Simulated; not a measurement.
# Bands by layer and vacuum level of the (100) face of fcc Pd (6-atom slab)

Aim: the bands that angle-resolved photoemission would see on the (100) face of fcc Pd (6-atom slab), and the vacuum level. Spin–orbit coupling is left out of the bands unless a step names it.

What experiments report for this system:
- Relaxation, change of first interlayer spacing d12 relative to bulk spacing, clean surface: 0.2 % (LEED I/V analysis; single crystal, flashed to 950 K and rapidly cooled in UHV; 150 K; Rapidly cleaned surface; best-fit LEED value described as negligible, no error bar given; measurement temperature not stated in this passage). “Effect of hydrogen on the atomic structure of Pd(001)”, 2004, arxiv:cond-mat/0411685.
- Core-level shift, Pd 3d5/2 surface component relative to bulk, towards lower binding energy: -0.4 eV (synchrotron XPS, photon energy 500 eV; clean sputtered and annealed Pd(100); from a two-component fit of overlapping peaks; overall resolution about 0.2 eV). “The pseudomorphic to bulk fcc phase transition of thin Ni films on Pd(100)”, 2004, arxiv:cond-mat/0401221.

Method: DFT, PBEsol, plane-wave PAW, scalar-relativistic; PAW set soft_1.

### Step 1. The starting structure

The cell holds 6 atoms: 6 Pd. Its edges and angles: a = 2.753 Å, b = 3.893 Å, c = 22.733 Å, α = 90.0°, β = 90.0°, γ = 135.0°. It derives from Pd. How the cell was made: stoichiometric; both faces alike. Regions: L1, 1 atom (1 Pd); L2, 1 atom (1 Pd); L3, 1 atom (1 Pd); mid, 1 atom (1 Pd); rest, 2 atoms (2 Pd). Vacuum lies along c.

### Step 2. Relaxation

Levels and vacuum steps follow bond lengths, so the atoms are relaxed first. 2 atoms are held to stand for the bulk.

input.yaml

```yaml
crystal:
  lattice:
    - [2.7527666992, 0.0, 0.0]
    - [-2.7527666992, 2.7527666992, 0.0]
    - [0.0, 0.0, 22.7325]
  atoms:
    - { symbol: Pd, position: [1.0, 1.0, 0.714065765] }
    - { symbol: Pd, position: [1.0, 0.5, 0.628439459] }
    - { symbol: Pd, position: [1.0, 1.0, 0.542813153] }
    - { symbol: Pd, position: [1.0, 0.5, 0.457186847] }
    - { symbol: Pd, position: [1.0, 1.0, 0.371560541] }
    - { symbol: Pd, position: [1.0, 0.5, 0.285934235] }
kpoints:
  mp_grid: { grid: [16, 16, 1] }
scf:
  occupations: { method: fermi_dirac, width: 0.05 }
  n_extra_bands: 8
hamiltonian:
  xc: pbesol
  pseudopotentials: { kind: paw, paw: { folder: soft_1 }, xc_functional: pbe }
output:
  forces: true
  write_potential: true
  volumetric_format: []
relax:
  f_tol: 0.03
  max_steps: 45
  constraints: [{ sites: [2, 3] }]
```

Command:

```bash
$ dft run input.yaml --threads 8 --pin off --max-ram 22528MiB --backend cpu --events-out ev --progress --plain --runs-dir out
```

Planned after this: bands by layer; Z+1 stand-in on atom 1; Z+1 stand-in on atom 5; Z+1 stand-in on atom 9; Z+1 stand-in on atom 13; shifts from the Z+1 runs. Settings of the main run: cutoff 420 eV, 18×18×1 k-mesh, Fermi-Dirac occupations, smearing width 0.05 eV, photon energies (21.2, 40.8, 400, 1486.7, 9251.7) eV, gaussian fwhm 0.15 eV, lorentzian fwhm at zero 0.1 eV, lorentzian slope 0.05 eV per eV, sample temperature 300 K, light unpolarised, analyser angle 45 deg from the beam (unpolarised) or the polarisation (linear), emission gaussian fwhm 0.3 eV, DOS method Gaussian, spectral half width 0.1 eV, supercell matrix ([1, 0, 0], [0, 1, 0], [0, 0, 1]), paw, PAW set soft 1.

**Question.** What will these runs give for the work function; states held at the top; and Pd core shifts among the listed atoms, from the last listed one?

The Fermi level of the (100) face of fcc Pd (6-atom slab) lies 5.23 eV below the vacuum. 3 levels of weight over 0.3 between −3.0 and 2.4 eV at the labelled points keep to the outer layers (over 36 % in the top region, under 6 % in the middle), as surface states do (in so thin a slab a quantum-well level with a node in the middle can look the same); of these the nearest to the zero is at -0.06 eV (Γ). Core shifts by the Z+1 route: Pd -0.31 to +0.00 eV.

| Quantity | Value |
| --- | --- |
| work function | 5.23 eV |
| states held at the top | -0.06 eV at Γ (48 % on each face); 0.26 eV at (½,0) (49 % on each face); 0.61 eV at (½,0) (50 % on each face) |
| Pd 4d centre of the filled part above −10 eV, from the plotted curve, layer 1 | -2.08 eV |
| Pd 4d centre of the filled part above −10 eV, from the plotted curve, layer 3 | -2.68 eV |
| Pd 4d centre of the filled part above −10 eV, from the plotted curve, middle | -2.68 eV |
| Pd core shifts among the listed atoms, from the last listed one | -0.31 to +0.00 eV |

Among the sites run, the most bound Pd 3d level is that of Pd13 (middle), tied with Pd9, bonded to 12 Pd; the least bound, 0.31 eV shallower, that of Pd1 (layer 1), bonded to 8 Pd. No difference from the measured values is worked out, since they weren't matched one to one with these outputs. Small or evenly spaced maxima in the DOS and spectra can be ripples of the k-mesh or the slab's few quantum-well levels. Spin–orbit coupling is left out, which matters for the heavy atoms here. The slab's own atoms span 9.6 Å, so bulk bands appear as a few quantum-well levels, and states of the two faces can mix. The program warns of density or levels in the vacuum in some of these runs, so vacuum levels and energy differences can be a little off.

Wall times in the study that this comes from, which may hold more runs than are used here (PBEsol, cutoff 420 eV), all on 8 threads of Arm Neoverse V2, shared host:

| run | formula | atoms | k-mesh | runs | wall time |
| --- | --- | --- | --- | --- | --- |
| relaxation of atoms | Pd | 6 | 16×16×1 | 1 | 11 s |
| SCF, states at listed k-points and DOS | Pd | 6 | 18×18×1 | 1 | 7.7 s |
| SCF | AgPd23 | 24 | 10×10×1 | 4 | 89 to 92 s each |

[Logs are printed without paths, hosts, clocks, repeated set-up lines and the standing remarks that a program may print on its own settings, such as how far it seeks lower states.]

[Hosts, paths, dates, database ids (printed as entryN), source tags and the programs' standing remarks are cut or masked in the printed files.]

[Maps of the electrostatic potential energy from the program leave out the sawtooth potential of an applied field or a dipole correction, so their vacuum need not be flat; work functions include it.]
